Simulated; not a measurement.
# V_N (+1) in a 54-atom cell of AlN (F-43m), part 2 of 2

Wanted: the geometry of V_N at charge +1 in AlN (F-43m), and the states that it brings. We take a cell of 54 host atoms with 1 N taken out.

Plane-wave PAW DFT, r2SCAN; relaxation and single points of a defect supercell at fixed charge in a uniform background.

So far: Set-up; Relaxation, r2SCAN.

## 3. Levels and charges at this geometry

Level of this step: plane-wave PAW DFT, r2SCAN; single point of a charged defect supercell on the structure relaxed with r2SCAN; PAW set soft_1.

Defect states can disperse in a cell of this size, so the energy is taken again at a 2×2×2 shifted mesh, on the relaxed structure. This run also reports how far each state near the gap is spread.

The sampling is now a 2×2×2 shifted mesh.

qp1.point/input.yaml

```yaml
crystal:
  checkpoint: "../qp1.relax.run"
  host: checkpoint
total_charge: 1
basis:
  ecutwfc: 500
  xc_grid: 2
hamiltonian:
  xc: r2scan
  pseudopotentials: { kind: paw, paw: { folder: soft_1 } }
kpoints:
  mp_grid: { grid: [2, 2, 2], shift: [0.5, 0.5, 0.5] }
scf:
  occupations: { method: fermi_dirac, width: 0.01 }
  max_iter: 100
output:
  forces: true
  eigenvalues: true
  charged_corrections:
    epsilon: 4.64
    static_epsilon: 8.51
    defect_position: [0.416667, 0.416667, 0.416667]
  eigenstates: { localisation: true }
  populations: true
  band_densities: [{ bands: [v1, v1] }, { bands: [c1, c1] }]
  write_density: true
  write_potential: true
  volumetric_format: npy
checkpoint:
  read: "../qp1.relax.run"
  write: "../qp1.point.run"
  compress: false
  write_wavefunctions: false
  write_every: 100000
```

Launch:

```console
$ dft run input.yaml --threads 4 --pin off --max-ram 7536MiB --backend cpu --events-out ev --progress --plain --runs-dir out
```

Numbers of over 12 decimals in the logs are rounded to 6 here.

Log:

```text
[...]
crystal.checkpoint: the structure is that of <dir>, a `relax` run, at its step 5: its result, under r2scan at a charge of 1 e; 53 atoms read, 0 with a starting moment; crystal.structure_sha256 for this input is
[...]
Crystal: 53 atoms, lattice volume = 513.928 Å³
Basis set: ecut = 500 eV, 13107 PW (Γ), exchange–correlation on 144×144×144 points (8 copies of the dense FFT grid, shifted against one another)
Bands: 158, of which v1, the nominal top of the filled ones, is band 105 counted from 1 (104 counted from 0)
Symmetry: 1 space group operations
[...]
k-points: 4 of 8 (time reversal used)
[...]
Stability of the state it starts from, as read at its close in the unpolarized treatment: not read negative (Ritz values of 1 − χ₀K, real part plus size of imaginary part, from 0.94 to 1.4, by its mixing steps under no symmetry)
[...]
SCF iter   7: F=-24685.088613 eV  HF=-24685.088613 eV  |F-HF|=2.88e-9  |Δ(HF+E_count)|=   3.32e-8  Δρ=1.83e-6  dr2=1.71e-8  dr2_τ=1.84e-9  ethr=4.76e-11  ⟨swp⟩=15.0  Hψ=4156  notcnv=0
SCF 1 converged in 7 iterations: F = -24685.088613 eV  dr2 = 1.71e-8
[...]
SCF converged after 7 iterations
Free energy (F): -24685.088613 eV
[...]
Internal energy: -24685.088613 eV  (E = F + TS)
E sigma→0 (E₀):  -24685.088613 eV
Fermi energy:    9.839770 eV
[...]
--- Forces (eV/Å), atoms counted from 1 ---
  atom   1  Al     0.04917058     0.04600947     0.04049493
  atom   2  N     -0.05082582    -0.04787880    -0.04538268
  [... 7 atoms left out ...]
  atom  10  N     -0.03231387    -0.03404802    -0.02920157
  [... 1 atom left out ...]
  atom  12  N     -0.06891673     0.04905604    -0.01511553
  [... 3 atoms left out ...]
  atom  16  N     -0.06777849    -0.01246906     0.04700238
  [... 5 atoms left out ...]
  atom  22  N     -0.03482768    -0.02741909    -0.03659701
  [... 1 atom left out ...]
  atom  24  N      0.03945500    -0.06550042    -0.01489735
  [... 1 atom left out ...]
  atom  26  N     -0.02678872    -0.03567817    -0.03149766
  atom  27  Al     0.05524025     0.04980311     0.04837064
  atom  28  Al    -0.02009353    -0.02909217     0.01201620
  [... 3 atoms left out ...]
  atom  32  Al    -0.01600441     0.00866473    -0.02134099
  [... 11 atoms left out ...]
  atom  44  Al     0.01864961    -0.03208805    -0.02658183
  [... 9 atoms left out ...]
  max |Σ_I F_I| component: 1.33e-2 eV/Å
--- Charged-cell corrections in eV (Makov–Payne, q = +1.000 e, ε = 4.640 of the electrons, 8.510 with the ions) ---
[...]
E_corr1          = +0.559512  (monopole, q²α_M/2εL)
  F Makov-Payne    = n/a  (the rows are of the electrons' constant alone; dft place-levels tells what screens the charge)
[...]
--- Band table (eV) ---
[...]
[... further k-points left out ...]
--- Löwdin populations: 53 sites ---
  site symbol       q [e]
     0     Al      1.8415
     1      N      6.0739
  [... 7 atoms left out ...]
     9      N      6.0639
  [... 1 atom left out ...]
    11      N      6.0625
  [... 3 atoms left out ...]
    15      N      6.0625
  [... 5 atoms left out ...]
    21      N      6.0640
  [... 1 atom left out ...]
    23      N      6.0626
  [... 1 atom left out ...]
    25      N      6.0640
    26     Al      2.0244
    27     Al      2.0291
  [... 3 atoms left out ...]
    31     Al      2.0298
  [... 11 atoms left out ...]
    43     Al      2.0285
  [... 9 atoms left out ...]
  spilling = 0.008135 (of n_electrons = 210.000000)
--- Band densities, each state counted as filled ---
  window                                       electrons  max residual (eV)  cut levels
  bands: [v1, v1]                               2.000000             2.9e-9           0
  bands: [c1, c1]                               2.000000             2.7e-4           0
```

Run time: 36 s. Hardware: 4 threads of Arm Neoverse V2, shared host; peak memory 2.3 GiB.

Reading the cycles: dr2 is the Hartree energy of the density residual (eV), the measure of convergence; HF is the Harris–Foulkes estimate of the energy, which meets the free energy F at convergence.

Under r2SCAN at a 2×2×2 shifted mesh the largest force component on this structure is 0.09 eV/Å.

States next to the filling edge at the first k-point, on the run's own zero (eigenstates.tsv). The participation number counts the atoms that a state is spread over, of 53; bands count from 0.

| spin | band | energy (eV) | occupation | participation | largest share on | share |
| --- | --- | --- | --- | --- | --- | --- |
| both | 99 | 7.184 | 2.00 | 30.8 | N37 | 0.04 |
| both | 100 | 7.251 | 2.00 | 30.3 | N6 | 0.06 |
| both | 101 | 7.251 | 2.00 | 30.3 | N14 | 0.06 |
| both | 102 | 7.486 | 2.00 | 27.2 | N49 | 0.06 |
| both | 103 | 7.487 | 2.00 | 27.2 | N41 | 0.06 |
| both | 104 | 7.537 | 2.00 | 14.6 | Al32 | 0.12 |
| both | 105 | 12.063 | 0.00 | 15.2 | Al27 | 0.17 |
| both | 106 | 12.541 | 0.00 | 12.6 | Al44 | 0.17 |
| both | 107 | 12.544 | 0.00 | 12.7 | Al32 | 0.18 |
| both | 108 | 12.873 | 0.00 | 48.3 | Al44 | 0.04 |
| both | 109 | 12.874 | 0.00 | 48.3 | Al32 | 0.04 |

Under r2SCAN at the first k-point of a 2×2×2 shifted mesh, the highest filled state is spread over 15 of 53 atoms, and the lowest empty one, 4.53 eV above it, is spread over 15 of 53 atoms.

Valence electrons by atom (Löwdin), nearest atoms first, with the excess over far atoms of the same element, which can also hold differences between inequivalent host sites (the log counts sites from 0):

| atom | distance from the centre (Å) | electrons | excess |
| --- | --- | --- | --- |
| Al27 | 1.85 | 2.024 | 0.182 |
| Al28 | 1.85 | 2.029 | 0.187 |
| Al32 | 1.85 | 2.030 | 0.188 |
| Al44 | 1.85 | 2.029 | 0.186 |
| N22 | 2.97 | 6.064 | -0.012 |
| N10 | 2.98 | 6.064 | -0.012 |
| N26 | 2.98 | 6.064 | -0.012 |
| N12 | 2.98 | 6.062 | -0.013 |

Smooth density of the highest filled band in the ac plane at fractional y = 0.417, through the centre, with atoms of N within 0.45 Å of it.

Values in Å⁻³, 13 rows by 16 columns, each cell a mean:
```
0.00 0.00 0.00 0.00 0.00 0.00 0.01 0.01 0.00 0.00 0.00 0.00 0.00 0.01 0.01 0.00
0.02 0.00 0.00 0.00 0.00 0.01 0.02 0.01 0.00 0.00 0.00 0.00 0.00 0.00 0.00 0.01
0.05 0.03 0.00 0.00 0.00 0.01 0.05 0.03 0.00 0.00 0.00 0.01 0.01 0.00 0.00 0.01
0.01 0.03 0.05 0.01 0.00 0.01 0.05 0.03 0.00 0.00 0.00 0.01 0.01 0.00 0.00 0.00
0.00 0.01 0.01 0.01 0.00 0.01 0.01 0.01 0.00 0.00 0.00 0.00 0.00 0.00 0.00 0.00
0.00 0.00 0.00 0.01 0.03 0.06 0.05 0.02 0.00 0.00 0.00 0.00 0.00 0.00 0.00 0.00
0.01 0.01 0.01 0.01 0.04 0.10 0.12 0.08 0.03 0.00 0.01 0.01 0.02 0.01 0.00 0.01
0.05 0.05 0.05 0.01 0.03 0.10 0.14 0.13 0.08 0.02 0.01 0.06 0.05 0.03 0.01 0.01
0.01 0.01 0.01 0.01 0.01 0.05 0.09 0.10 0.09 0.04 0.00 0.01 0.01 0.01 0.01 0.00
0.00 0.00 0.00 0.00 0.00 0.00 0.02 0.03 0.03 0.02 0.00 0.00 0.00 0.00 0.00 0.00
0.00 0.00 0.00 0.00 0.00 0.01 0.02 0.01 0.00 0.00 0.01 0.02 0.01 0.00 0.00 0.00
0.01 0.01 0.00 0.00 0.00 0.01 0.05 0.04 0.01 0.00 0.01 0.05 0.02 0.01 0.00 0.00
0.00 0.01 0.00 0.00 0.00 0.01 0.05 0.03 0.00 0.00 0.00 0.00 0.04 0.04 0.01 0.00
```
Columns run along a (9.0 Å), rows up along c (9.0 Å). Atoms in or near the plane, at fractional coordinates: N at (0.08, 0.08), N at (0.09, 0.42), N at (0.08, 0.75), N at (0.42, 0.08), N at (0.42, 0.75), N at (0.75, 0.08), N at (0.75, 0.42), N at (0.75, 0.75).

Smooth density of the lowest empty band in the ac plane at fractional y = 0.417, through the centre, with atoms of N within 0.45 Å of it.

Values in units of 1e-2 Å⁻³, 13 rows by 16 columns, each cell a mean:
```
0.3 0.1 0.1 0.1 0.3 0.6 0.8 0.6 0.2 0.1 0.1 0.1 0.2 0.5 0.9 0.7
0.5 0.1 0.1 0.1 0.1 0.4 0.8 0.6 0.3 0.1 0.1 0.1 0.1 0.2 0.6 0.8
0.5 0.5 0.4 0.1 0.1 0.5 1.3 0.8 0.2 0.1 0.0 0.2 0.2 0.1 0.2 0.3
0.3 2.0 2.0 0.2 0.2 0.6 3.4 2.1 0.3 0.1 0.1 0.2 0.3 0.1 0.1 0.1
0.1 0.3 0.3 0.4 1.3 1.4 0.7 0.6 0.3 0.1 0.1 0.1 0.1 0.1 0.1 0.1
0.1 0.1 0.3 1.2 2.7 3.7 3.2 1.8 0.7 0.2 0.1 0.1 0.1 0.2 0.2 0.1
0.4 1.2 0.4 1.2 2.6 2.4 2.1 2.6 2.2 0.7 0.4 1.0 0.4 0.4 0.4 0.4
1.2 2.5 2.6 0.6 2.7 2.9 0.9 1.2 3.1 2.4 0.5 3.7 1.8 1.0 0.7 0.7
0.6 0.4 0.8 0.4 1.4 3.5 3.2 2.1 3.1 3.5 1.2 0.6 0.8 0.3 0.5 0.6
0.2 0.1 0.1 0.1 0.3 1.0 2.1 2.4 2.4 2.3 1.1 0.3 0.1 0.1 0.1 0.2
0.1 0.1 0.1 0.1 0.1 0.5 1.0 0.6 0.8 0.7 0.2 0.7 0.3 0.1 0.1 0.1
0.2 0.3 0.1 0.1 0.1 0.4 2.9 2.4 0.3 0.1 0.3 2.7 1.2 0.2 0.1 0.1
0.1 0.2 0.1 0.1 0.2 0.5 1.2 0.9 0.3 0.1 0.1 0.4 0.4 0.5 0.4 0.2
```
Columns run along a (9.0 Å), rows up along c (9.0 Å). Atoms in or near the plane, at fractional coordinates: N at (0.08, 0.08), N at (0.09, 0.42), N at (0.08, 0.75), N at (0.42, 0.08), N at (0.42, 0.75), N at (0.75, 0.08), N at (0.75, 0.42), N at (0.75, 0.75).

Valence density in the ac plane at fractional y = 0.417, through the centre, with atoms of N within 0.45 Å of it. It is the smooth field of the valence electrons, not physical close to the nuclei.

Ten even steps from '0' (0.1 e/Å³) to '9' (3.4 e/Å³), each cell a mean:
```
0011100000011100000111000
0000000000000000000000000
1100000011000000010000000
2320000023210000133100001
4763000037741000268510001
4997200028983100169951001
2698410014995200137972000
0245310001354200013442100
0011100000111100000111000
0000000000000000000000000
1100000000000000010000000
2320000000000000133100001
4863000000000000268510001
4997200000000000269951001
2698410000000000137972000
0245310000000000013442100
0011100000000000000111000
0000000000000000000000000
1100000011000000110000000
2320000023210000133100001
4863000037741000268510001
4997200027983100269951001
2698410014895200137972000
0245310001343200013442100
```
Columns run along a (9.0 Å), rows up along c (9.0 Å). Atoms in or near the plane, at fractional coordinates: N at (0.08, 0.08), N at (0.09, 0.42), N at (0.08, 0.75), N at (0.42, 0.08), N at (0.42, 0.75), N at (0.75, 0.08), N at (0.75, 0.42), N at (0.75, 0.75).

From the caveats of place-levels on the r2SCAN run of this state at a 2×2×2 shifted mesh, each cut to its opening words:

- charge +1: it parts from the run at its places by a charge that spreads by about 1.7 Å along one vector (1.3 Å or more is wide), by its potential at epsilon 4.64, taken [...]
- charge +1: its alignment with the host at atomic sites is doubtful: the mean over the far sites moves by -0.1921 eV from their farther parts to their nearer, more than [...]

## 4. Summary of results

| Quantity | Value |
| --- | --- |
| charge | +1 |
| total moment | none, the run has no spin polarisation |
| energy gained in the first finished relaxation of this state as set up | 2.06 eV, from the randomly displaced start |
| largest displacement from the ideal sites | 0.02 Å |
| atoms nearest to the centre | Al 1.85, Al 1.85, Al 1.85, Al 1.85, N 2.97, N 2.98, N 2.98, N 2.98, N 2.98, N 2.98, N 2.98, N 2.98, N 2.99, N 2.99 Å |
| highest filled state at the first k-point | spread over 15 of 53 atoms |
| lowest empty state at the first k-point | 4.53 eV above it, spread over 15 of 53 atoms |

At charge +1 the cell relaxes by 2.06 eV from its start (a figure that depends in part on that start) in its first finished relaxation; after the last one (r2SCAN) atoms stand up to 0.02 Å from the ideal sites; at the first k-point the highest filled state is spread over 15 of 53 atoms and the lowest empty one lies 4.53 eV above it. place-levels (r2SCAN) holds charge +1 at 0 μB, and puts (+2/+1) at -0.06 eV and (+1/0) at 3.66 eV above the valence top, with a gap of 3.99 eV. The energy fell by 2.060 eV from the randomly displaced start; against the sites as typed, N22 ends farthest off, by 0.02 Å, once the mean shift is taken out. Against a neutral run at the same places, place-levels reads the difference in charge as wide (1.67 Å where it is widest against the cell, wide from 1.27 Å); the carrier so read can be that of either run. Limits: the images are only 9.0 Å apart; r2SCAN makes the gap too small and tends to spread out bound carriers.

[Logs are printed without paths, hosts, clocks, repeated set-up lines and the standing remarks that a program may print on its own settings, such as how far it seeks lower states.]

[Hosts, paths, dates, database ids (printed as entryN), source tags and the programs' standing remarks are cut or masked in the printed files.]

[A defect's name tells the site on which it was built; relaxed atoms can leave that site.]

[For some hosts the program warned that the k-mesh of the response run may be too coarse for force constants and the static dielectric constant; such warnings are not shown here.]
